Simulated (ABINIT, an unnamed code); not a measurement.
# A GW chain in ABINIT: NaHO (Cmcm), part 2 of 3

Aim: the G0W0 gap of NaHO (Cmcm) on LDA, step by step.

ABINIT 10.8.3; LDA and many-body steps on it, plane waves. Known limits of the many-body steps: not at the basis limit; coarse k mesh.

So far. Step 2 (Ground state): The gap is direct, at Γ.

### 3. Bands along the symmetry lines

Level of this step: DFT, LDA, plane waves, norm-conserving pseudopotentials (ABINIT).

Levels along a band path, at the cheap level, show where the edges lie and whether the meshes to come will hold them.

Input file run.abi:

```
acell 3*1.0 Angstrom
rprim 
  1.684293693600 -5.451258420600 0.000000000000
  1.684293693600 5.451258420600 0.000000000000
  0.000000000000 0.000000000000 3.353144600000
ntypat 3
znucl 11 1 8
natom 6
typat 1 1 2 2 3 3
xred 
  0.339311000000 0.660689000000 0.250000000000
  0.660689000000 0.339311000000 0.750000000000
  0.041956340000 0.958043660000 0.250000000000
  0.958043660000 0.041956340000 0.750000000000
  0.869525650000 0.130474350000 0.750000000000
  0.130474350000 0.869525650000 0.250000000000
pp_dirpath "pseudos"
pseudos "Na.upf, H.upf, O.upf"
ecut 38
iscf -2
irdden 1
kptopt 0
nkpt 92
kpt 
  0.00000000 0.00000000 0.00000000
  -0.06250000 0.06250000 0.00000000
  -0.12500000 0.12500000 0.00000000
  -0.18750000 0.18750000 0.00000000
  -0.25000000 0.25000000 0.00000000
  -0.31250000 0.31250000 0.00000000
  -0.37500000 0.37500000 0.00000000
  -0.43750000 0.43750000 0.00000000
  -0.50000000 0.50000000 0.00000000
  -0.47173327 0.52826673 0.00000000
  -0.44346653 0.55653347 0.00000000
  -0.41519980 0.58480020 0.00000000
  -0.38693307 0.61306693 0.00000000
  -0.35866634 0.64133366 0.00000000
  -0.33039960 0.66960040 0.00000000
  -0.30213287 0.69786713 0.00000000
  -0.27386614 0.72613386 0.00000000
  0.27386614 0.27386614 0.00000000
  0.23963287 0.23963287 0.00000000
  0.20539960 0.20539960 0.00000000
  0.17116634 0.17116634 0.00000000
  0.13693307 0.13693307 0.00000000
  0.10269980 0.10269980 0.00000000
  0.06846653 0.06846653 0.00000000
  0.03423327 0.03423327 0.00000000
  0.00000000 0.00000000 0.00000000
  0.00000000 0.00000000 0.06250000
  0.00000000 0.00000000 0.12500000
  0.00000000 0.00000000 0.18750000
  0.00000000 0.00000000 0.25000000
  0.00000000 0.00000000 0.31250000
  0.00000000 0.00000000 0.37500000
  0.00000000 0.00000000 0.43750000
  0.00000000 0.00000000 0.50000000
  0.03423327 0.03423327 0.50000000
  0.06846653 0.06846653 0.50000000
  0.10269980 0.10269980 0.50000000
  0.13693307 0.13693307 0.50000000
  0.17116634 0.17116634 0.50000000
  0.20539960 0.20539960 0.50000000
  0.23963287 0.23963287 0.50000000
  0.27386614 0.27386614 0.50000000
  -0.27386614 0.72613386 0.50000000
  -0.30213287 0.69786713 0.50000000
  -0.33039960 0.66960040 0.50000000
  -0.35866634 0.64133366 0.50000000
  -0.38693307 0.61306693 0.50000000
  -0.41519980 0.58480020 0.50000000
  -0.44346653 0.55653347 0.50000000
  -0.47173327 0.52826673 0.50000000
  -0.50000000 0.50000000 0.50000000
  -0.50000000 0.50000000 0.43750000
  -0.50000000 0.50000000 0.37500000
  -0.50000000 0.50000000 0.31250000
  -0.50000000 0.50000000 0.25000000
  -0.50000000 0.50000000 0.18750000
  -0.50000000 0.50000000 0.12500000
  -0.50000000 0.50000000 0.06250000
  -0.50000000 0.50000000 0.00000000
  0.00000000 0.00000000 0.00000000
  0.00000000 0.06250000 0.00000000
  0.00000000 0.12500000 0.00000000
  0.00000000 0.18750000 0.00000000
  0.00000000 0.25000000 0.00000000
  0.00000000 0.31250000 0.00000000
  0.00000000 0.37500000 0.00000000
  0.00000000 0.43750000 0.00000000
  0.00000000 0.50000000 0.00000000
  0.00000000 0.50000000 0.06250000
  0.00000000 0.50000000 0.12500000
  0.00000000 0.50000000 0.18750000
  0.00000000 0.50000000 0.25000000
  0.00000000 0.50000000 0.31250000
  0.00000000 0.50000000 0.37500000
  0.00000000 0.50000000 0.43750000
  0.00000000 0.50000000 0.50000000
  0.00000000 0.43750000 0.50000000
  0.00000000 0.37500000 0.50000000
  0.00000000 0.31250000 0.50000000
  0.00000000 0.25000000 0.50000000
  0.00000000 0.18750000 0.50000000
  0.00000000 0.12500000 0.50000000
  0.00000000 0.06250000 0.50000000
  0.00000000 0.00000000 0.50000000
  -0.06250000 0.06250000 0.50000000
  -0.12500000 0.12500000 0.50000000
  -0.18750000 0.18750000 0.50000000
  -0.25000000 0.25000000 0.50000000
  -0.31250000 0.31250000 0.50000000
  -0.37500000 0.37500000 0.50000000
  -0.43750000 0.43750000 0.50000000
  -0.50000000 0.50000000 0.50000000
istwfk *1
nband 23
nbdbuf 2
tolwfr 1e-08
nstep 40
prtwf 0
prtvol 0
indata_prefix "in"
outdata_prefix "out"
tmpdata_prefix "tmp"
```

Launch:

```console
$ OMP_NUM_THREADS=1 mpirun -n 8 abinit run.abi > log
```

Numbers of over 12 decimals in the logs are rounded to 6 here.

Log:

```text
.Version 10.8.3 of ABINIT. v10.8.2 released Aug 2026.

 Symmetries : space group Cm c m (# 63); Bravais oC (1-face-center ortho.)
[... echo of the input left out ...]
== DATASET  1 ==================================================================
-   mpi_nproc: 8, omp_nthreads: 1 (-1 if OMP is not activated)

--- !DatasetInfo
iteration_state: {dtset: 1, }
dimensions: {natom: 6, nkpt: 92, mband: 23, nsppol: 1, nspinor: 1, nspden: 1, mpw: 4676, }
cutoff_energies: {ecut:  38.0, pawecutdg:  -1.0, }
electrons: {nelect:   3.20000000E+01, charge:   0.00000000E+00, occopt:   1.00000000E+00, tsmear:   1.00000000E-02, }

 Real(R)+Recip(G) space primitive vectors, cartesian coordinates (Bohr,Bohr^-1):
 R(1)=  3.1828538-10.3013855  0.0000000  G(1)=  0.1570917 -0.0485372  0.0000000
 R(2)=  3.1828538 10.3013855  0.0000000  G(2)=  0.1570917  0.0485372  0.0000000
 R(3)=  0.0000000  0.0000000  6.3365250  G(3)=  0.0000000  0.0000000  0.1578152
 Unit cell volume ucvol=  4.1552147E+02 bohr^3
 Angles (23,13,12)=  9.00000000E+01  9.00000000E+01  1.45660487E+02 degrees

 getcut: wavevector=  0.0000  0.0000  0.0000  ngfft=  60  60  36
         ecut(hartree)=     38.000   => boxcut(ratio)=   2.00558

--- Pseudopotential description ------------------------------------------------
- Na Generated using ONCVPSP code by D. R. Hamann
- 11.00000   9.00000  180309                  znucl, zion, pspdat
12 -1012 1 -1 1968                            pspcod,pspxc,lmax,lloc,mmax
     nproj     2     2     0
  pspatm : epsatm=    9.37365322
         --- l  ekb(1:nproj) -->
             0    2.664741   -0.674314
             1   -6.796556   -2.419774
 pspatm: atomic psp has been read  and splines computed

- H Generated using ONCVPSP code by D. R. Hamann
-  1.00000   1.00000  180309                  znucl, zion, pspdat
12 -1012 1 -1 1180                            pspcod,pspxc,lmax,lloc,mmax
     nproj     2     1     0
  pspatm : epsatm=    0.35439867
         --- l  ekb(1:nproj) -->
             0   -1.665338   -0.519510
             1   -0.275071
 pspatm: atomic psp has been read  and splines computed

- O Generated using ONCVPSP code by D. R. Hamann
-  8.00000   6.00000  201201                  znucl, zion, pspdat
12 -1012 2 -1 926                             pspcod,pspxc,lmax,lloc,mmax
     nproj     2     2     1
  pspatm : epsatm=    6.27558587
         --- l  ekb(1:nproj) -->
[...]
2   -1.033686
 pspatm: atomic psp has been read  and splines computed

--------------------------------------------------------------------------------

================================================================================
 prteigrs : about to open file out_EIG
 Non-SCF case, kpt    1 (  0.00000  0.00000  0.00000), residuals and eigenvalues=
  8.01E-09  6.09E-09  4.18E-09  5.25E-09  3.50E-09  3.38E-09  2.78E-09  3.27E-09
[...]
-6.6983E-02 -6.6983E-02 -2.1480E-02 -2.1480E-02  2.1608E-01  2.1608E-01
  3.3833E-01  3.3833E-01  4.4173E-01  4.4173E-01  5.7599E-01

--- !ResultsGS
iteration_state: {dtset: 1, }
comment   : Summary of ground state results
lattice_vectors:
- [  3.1828538, -10.3013855,   0.0000000, ]
- [  3.1828538,  10.3013855,   0.0000000, ]
- [  0.0000000,   0.0000000,   6.3365250, ]
lattice_lengths: [  10.78189,   10.78189,    6.33652, ]
lattice_angles: [ 90.000,  90.000, 145.660, ] # degrees, (23, 13, 12)
lattice_volume:   4.1552147E+02
convergence: {deltae:  0.000E+00, res2:  0.000E+00, residm:  9.982E-09, diffor:  0.000E+00, }
etotal    :  -1.25528939E+02
entropy   :   0.00000000E+00
fermie    :  -1.35398791E-02
cartesian_stress_tensor: null
pressure_GPa: null
xred      :
- [  3.3931E-01,   6.6069E-01,   2.5000E-01, Na]
- [  6.6069E-01,   3.3931E-01,   7.5000E-01, Na]
- [  4.1956E-02,   9.5804E-01,   2.5000E-01,  H]
- [  9.5804E-01,   4.1956E-02,   7.5000E-01,  H]
- [  8.6953E-01,   1.3047E-01,   7.5000E-01,  O]
- [  1.3047E-01,   8.6953E-01,   2.5000E-01,  O]
cartesian_forces: null
force_length_stats: {min: null, max: null, mean: null, }

 Integrated electronic density in atomic spheres:
 ------------------------------------------------
 Atom  Sphere_radius  Integrated_density
[...]
================================================================================

 ----iterations are completed or convergence reached----

 Mean square residual over all n,k,spin=   41.159E-10; max=  99.819E-10
 reduced coordinates (array xred) for    6 atoms
[...]
0.869525650000      0.130474350000      0.750000000000
       0.130474350000      0.869525650000      0.250000000000

 cartesian coordinates (angstrom) at end:
    1      1.684294     1.751915     0.838286
    2      1.684294    -1.751915     2.514858
    3      1.684294     4.993829     0.838286
    4      1.684294    -4.993829     2.514858
    5      1.684294    -4.028760     2.514858
    6      1.684294     4.028760     0.838286
 length scales=  1.889726125908  1.889726125908  1.889726125908 bohr
              =  1.000000000000  1.000000000000  1.000000000000 angstroms
 prteigrs : about to open file out_EIG
 Eigenvalues (hartree) for nkpt=  92  k points:
 kpt#   1, nband= 23, wtk=  1.00000, kpt=  0.0000  0.0000  0.0000 (reduced coord)
[...]
kpt#   2, nband= 23, wtk=  1.00000, kpt= -0.0625  0.0625  0.0000 (reduced coord)
[...]
kpt#   3, nband= 23, wtk=  1.00000, kpt= -0.1250  0.1250  0.0000 (reduced coord)
[...]
kpt#  91, nband= 23, wtk=  1.00000, kpt= -0.4375  0.4375  0.5000 (reduced coord)
[...]
0.21651    0.21651    0.33840    0.33840    0.44167    0.44167    0.57509
 kpt#  92, nband= 23, wtk=  1.00000, kpt= -0.5000  0.5000  0.5000 (reduced coord)
  -1.78763   -1.78763   -0.78401   -0.78401   -0.77773   -0.77773   -0.77593   -0.77593
  -0.62407   -0.62407   -0.18450   -0.18450   -0.06698   -0.06698   -0.02148   -0.02148
   0.21608    0.21608    0.33833    0.33833    0.44173    0.44173    0.57599

== END DATASET(S) ==============================================================
================================================================================

 -outvars: echo values of variables after computation  --------
            nband          23
             nkpt          92
          spgroup          63
 [... the other variables as echoed above ...]

 Calculation completed.
```

This step gave:

| Property | Result |
| --- | --- |
| gap | 2.901 eV |
| k of the valence top | 0, 0, 0 |
| k of the conduction bottom | 0, 0, 0 |
| least direct gap | 2.901 eV |

The gap is 2.901 eV, as in the run before at this level.

Electronic bands along the path, in eV, zero at the top of the highest filled band:

```csv
point,band 13,band 14,band 15,band 16,band 17,band 18,band 19,band 20
Γ,-0.48,-0.26,-0.20,0.00,2.90,8.56,8.71,10.93
halfway,-0.43,-0.37,-0.09,-0.07,3.39,7.36,9.53,10.58
Y,-0.42,-0.33,-0.17,-0.03,4.04,6.50,10.08,10.31
halfway,-1.17,-0.62,-0.34,-0.15,4.72,7.27,9.36,10.42
C0,-1.94,-1.32,-0.37,-0.11,5.91,7.02,8.79,10.28
jump to Σ0,-1.94,-1.32,-0.37,-0.11,5.91,7.02,8.79,10.28
halfway,-1.38,-0.94,-0.44,-0.03,4.40,7.97,9.47,9.96
Γ,-0.48,-0.26,-0.20,0.00,2.90,8.56,8.71,10.93
halfway,-1.19,-1.05,-0.25,-0.21,4.28,8.82,8.90,10.56
Z,-1.79,-1.79,-0.22,-0.22,6.57,6.57,9.61,9.61
halfway,-1.57,-1.57,-0.77,-0.77,7.13,7.13,9.91,9.91
A0,-1.40,-1.40,-1.05,-1.05,8.36,8.36,8.44,8.44
jump to E0,-1.40,-1.40,-1.05,-1.05,8.36,8.36,8.44,8.44
halfway,-1.35,-1.35,-0.69,-0.69,6.94,6.94,9.44,9.44
T,-1.45,-1.45,-0.22,-0.22,6.25,6.25,9.57,9.57
halfway,-0.93,-0.93,-0.36,-0.08,4.85,7.08,9.09,10.83
Y,-0.42,-0.33,-0.17,-0.03,4.04,6.50,10.08,10.31
jump to Γ,-0.48,-0.26,-0.20,0.00,2.90,8.56,8.71,10.93
halfway,-1.26,-0.84,-0.44,-0.04,4.29,8.01,9.40,9.98
S,-1.94,-1.39,-0.38,-0.10,6.15,6.60,9.16,10.09
halfway,-1.68,-1.31,-0.85,-0.65,7.02,7.08,9.36,9.90
R,-1.43,-1.43,-1.05,-1.05,8.30,8.30,8.56,8.56
halfway,-1.56,-1.56,-0.72,-0.72,7.05,7.05,9.79,9.79
Z,-1.79,-1.79,-0.22,-0.22,6.57,6.57,9.61,9.61
halfway,-1.62,-1.62,-0.22,-0.22,6.41,6.41,9.60,9.60
T,-1.45,-1.45,-0.22,-0.22,6.25,6.25,9.57,9.57
```

### 4. Empty states on the mesh, 4×4×4 mesh, 207 bands

The sums over transitions need many empty states on a uniform mesh; this step solves for them.

Input file run.abi:

```
acell 3*1.0 Angstrom
rprim 
  1.684293693600 -5.451258420600 0.000000000000
  1.684293693600 5.451258420600 0.000000000000
  0.000000000000 0.000000000000 3.353144600000
ntypat 3
znucl 11 1 8
natom 6
typat 1 1 2 2 3 3
xred 
  0.339311000000 0.660689000000 0.250000000000
  0.660689000000 0.339311000000 0.750000000000
  0.041956340000 0.958043660000 0.250000000000
  0.958043660000 0.041956340000 0.750000000000
  0.869525650000 0.130474350000 0.750000000000
  0.130474350000 0.869525650000 0.250000000000
pp_dirpath "pseudos"
pseudos "Na.upf, H.upf, O.upf"
ecut 38
ngkpt 4 4 4
nshiftk 1
shiftk 0 0 0
kptopt 1
chksymbreak 0
irdden 1
istwfk *1
nband 207
prtvol 0
optdriver 6
gwr_task "HDIAGO"
paral_kgb 0
occopt 1
indata_prefix "in"
outdata_prefix "out"
tmpdata_prefix "tmp"
```

Log:

```text
[banner, memory and clock lines left out]
.Version 10.8.3 of ABINIT. v10.8.2 released Aug 2026.

 Symmetries : space group Cm c m (# 63); Bravais oC (1-face-center ortho.)
[... echo of the input left out ...]
== DATASET  1 ==================================================================
-   mpi_nproc: 8, omp_nthreads: 1 (-1 if OMP is not activated)

--- !DatasetInfo
iteration_state: {dtset: 1, }
dimensions: {natom: 6, nkpt: 21, mband: 207, nsppol: 1, nspinor: 1, nspden: 1, mpw: 4672, }
cutoff_energies: {ecut:  38.0, pawecutdg:  -1.0, }
electrons: {nelect:   3.20000000E+01, charge:   0.00000000E+00, occopt:   1.00000000E+00, tsmear:   1.00000000E-02, }

.Using double precision arithmetic; gwpc =  8

- Reading GS density from: in_DEN

--- Pseudopotential description ------------------------------------------------
- Na Generated using ONCVPSP code by D. R. Hamann
- 11.00000   9.00000  180309                  znucl, zion, pspdat
12 -1012 1 -1 1968                            pspcod,pspxc,lmax,lloc,mmax
     nproj     2     2     0
  pspatm : epsatm=    9.37365322
         --- l  ekb(1:nproj) -->
             0    2.664741   -0.674314
             1   -6.796556   -2.419774
 pspatm: atomic psp has been read  and splines computed

- H Generated using ONCVPSP code by D. R. Hamann
-  1.00000   1.00000  180309                  znucl, zion, pspdat
12 -1012 1 -1 1180                            pspcod,pspxc,lmax,lloc,mmax
     nproj     2     1     0
  pspatm : epsatm=    0.35439867
         --- l  ekb(1:nproj) -->
             0   -1.665338   -0.519510
             1   -0.275071
 pspatm: atomic psp has been read  and splines computed

- O Generated using ONCVPSP code by D. R. Hamann
-  8.00000   6.00000  201201                  znucl, zion, pspdat
12 -1012 2 -1 926                             pspcod,pspxc,lmax,lloc,mmax
     nproj     2     2     1
  pspatm : epsatm=    6.27558587
         --- l  ekb(1:nproj) -->
             0    6.026028    0.816167
             1   -4.798959   -1.172522
             2   -1.033686
 pspatm: atomic psp has been read  and splines computed

   1.02423282E+03                                ecore*ucvol(ha*bohr**3)

 Total charge density [el/Bohr^3]
)     Maximum=    2.6929E+00  at reduced coord.    0.7000    0.3667    0.8056
)     Minimum=    1.8828E-03  at reduced coord.    0.4833    0.5000    0.0833
   Integrated=    3.2000E+01

 === KS gaps after direct diagonalization ===
 Direct band gap semiconductor
 Fundamental gap:     2.901 (eV)
   VBM:    -0.368 (eV) at k: [ 0.0000E+00,  0.0000E+00,  0.0000E+00]
   CBM:     2.532 (eV) at k: [ 0.0000E+00,  0.0000E+00,  0.0000E+00]
 Direct gap:         2.901 (eV) at k: [ 0.0000E+00,  0.0000E+00,  0.0000E+00]

== END DATASET(S) ==============================================================

 -outvars: echo values of variables after computation  --------
           etotal      0.0000000000E+00
            nband         207
             nkpt          21
          spgroup          63
 [... the other variables as echoed above ...]

 Calculation completed.
```

This step gave:

* gap: 2.901 eV
* k of the valence top: 0, 0, 0
* k of the conduction bottom: 0, 0, 0
* least direct gap: 2.901 eV
* k points computed: 21
* lowest point of the top converged band, above the valence top: 111.7697 eV

On this mesh the gap is 2.901 eV.

### 5. Screening, 4×4×4 mesh, 199 bands, screening to 217.7 eV

The RPA dielectric matrix is built and inverted for each q.

This step: RPA screening on LDA, plane waves, norm-conserving pseudopotentials.

run.abi, as its differences from that of step 4:

```diff
@@ -24,10 +24,11 @@
 chksymbreak 0
-irdden 1
 istwfk *1
-nband 207
-prtvol 0
-optdriver 6
-gwr_task "HDIAGO"
-paral_kgb 0
 occopt 1
+irdwfk 1
+optdriver 3
+nband 199
+ecuteps 8
+inclvkb 2
+awtr 1
+symchi 1
 indata_prefix "in"
@@ -35 +36,2 @@
 tmpdata_prefix "tmp"
+fftgw 31
```

Log:

```text
.Version 10.8.3 of ABINIT. v10.8.2 released Aug 2026.

 Symmetries : space group Cm c m (# 63); Bravais oC (1-face-center ortho.)
[... echo of the input left out ...]
== DATASET  1 ==================================================================
-   mpi_nproc: 8, omp_nthreads: 1 (-1 if OMP is not activated)

--- !DatasetInfo
iteration_state: {dtset: 1, }
dimensions: {natom: 6, nkpt: 21, mband: 199, nsppol: 1, nspinor: 1, nspden: 1, mpw: 4672, }
cutoff_energies: {ecut:  38.0, pawecutdg:  -1.0, }
electrons: {nelect:   3.20000000E+01, charge:   0.00000000E+00, occopt:   1.00000000E+00, tsmear:   1.00000000E-02, }

 SCREENING: Calculation of the susceptibility and dielectric matrices

 Based on a program developped by R.W. Godby, V. Olevano, G. Onida, and L. Reining.
 Incorporated in ABINIT by V. Olevano, G.-M. Rignanese, and M. Torrent.
.Using double precision arithmetic ; gwpc =  8

[... cell and pseudopotentials left out ...]
--------------------------------------------------------------------------------

 ==== K-mesh for the wavefunctions ====
 Number of points in the irreducible wedge :    21
[... list of points left out ...]
 Together with  8 symmetry operations and time-reversal symmetry
 yields    64 points in the full Brillouin Zone.

 ==== Q-mesh for the screening function ====
 Number of points in the irreducible wedge :    21
[... list of points left out ...]
 Together with  8 symmetry operations and time-reversal symmetry
 yields    64 points in the full Brillouin Zone.

 setmesh: FFT mesh size selected  =    36x   36x   36
          total number of points  =        46656

 vcoul_init : cutoff-mode = AUXILIARY_FUNCTION
 q-points for optical limit:   1
     1)      0.000010    0.000020    0.000030

- screening: taking advantage of time-reversal symmetry
- Maximum band index for partially occupied states nbvw = 16
- Remaining bands to be divided among processors   nbcw = 183
- Number of bands treated by each node ~22

 Number of electrons calculated from density =   32.0000; Expected =   32.0000
 average of density, n =  0.077012
 r_s =    1.4581
 omega_plasma =   26.7691 [eV]

 calculating chi0 at frequencies [eV] :
  1    0.000000E+00    0.000000E+00
  2    0.000000E+00    2.676911E+01

--------------------------------------------------------------------------------
  q-point number  1        q = ( 0.000000, 0.000000, 0.000000) [r.l.u.]
--------------------------------------------------------------------------------
[... chi0 elements left out ...]
 For q-point:  0.000010 0.000020 0.000030
  dielectric constant =   2.4548
  dielectric constant without local fields =   2.6339

  Average fulfillment of the sum rule on Im[epsilon] for q-point    1 :     69.59  [%]
[... wings left out ...]
  q-point number  2        q = ( 0.250000, 0.000000, 0.000000) [r.l.u.]
--------------------------------------------------------------------------------
[... chi0 elements left out ...]
  Average fulfillment of the sum rule on Im[epsilon] for q-point    2 :     76.01  [%]

 [... 19 further q-points ...]
```

Numbers from this step:

| Quantity | Value |
| --- | --- |
| ε∞ with local fields, on this mesh, along the program's q direction | 2.455 |
| the same without local fields | 2.634 |
| plasma frequency | 26.77 eV |
| plane waves in the screening matrix | 425 |

Local fields lower ε∞ by 7 %. On a Γ-centred mesh this coarse the value itself is usually too large, while a short band sum pulls it down.

(Part 2 of 3 ends here.)

[Paths, hosts, dates, memory and timing lines, banners, echoed tables and standing remarks are left out of the program output.]

[Logs are printed without paths, hosts, clocks, repeated set-up lines and the standing remarks that a program may print on its own settings, such as how far it seeks lower states.]

[Runs of the session that timed out or met a known fault of the program may be left out.]

[Hosts, paths, dates, database ids (printed as entryN), source tags and the programs' standing remarks are cut or masked in the printed files.]

[G0W0 gaps are taken among the corrected bands and points alone; a level outside them can change the order at an edge.]

[Where the unnamed code stands beside ABINIT at settings called matched, ABINIT's density can come from a denser mesh and the files from another edition; pairs whose starting gaps differed by over 0.03 eV were left out, so agreement reads better than it is.]
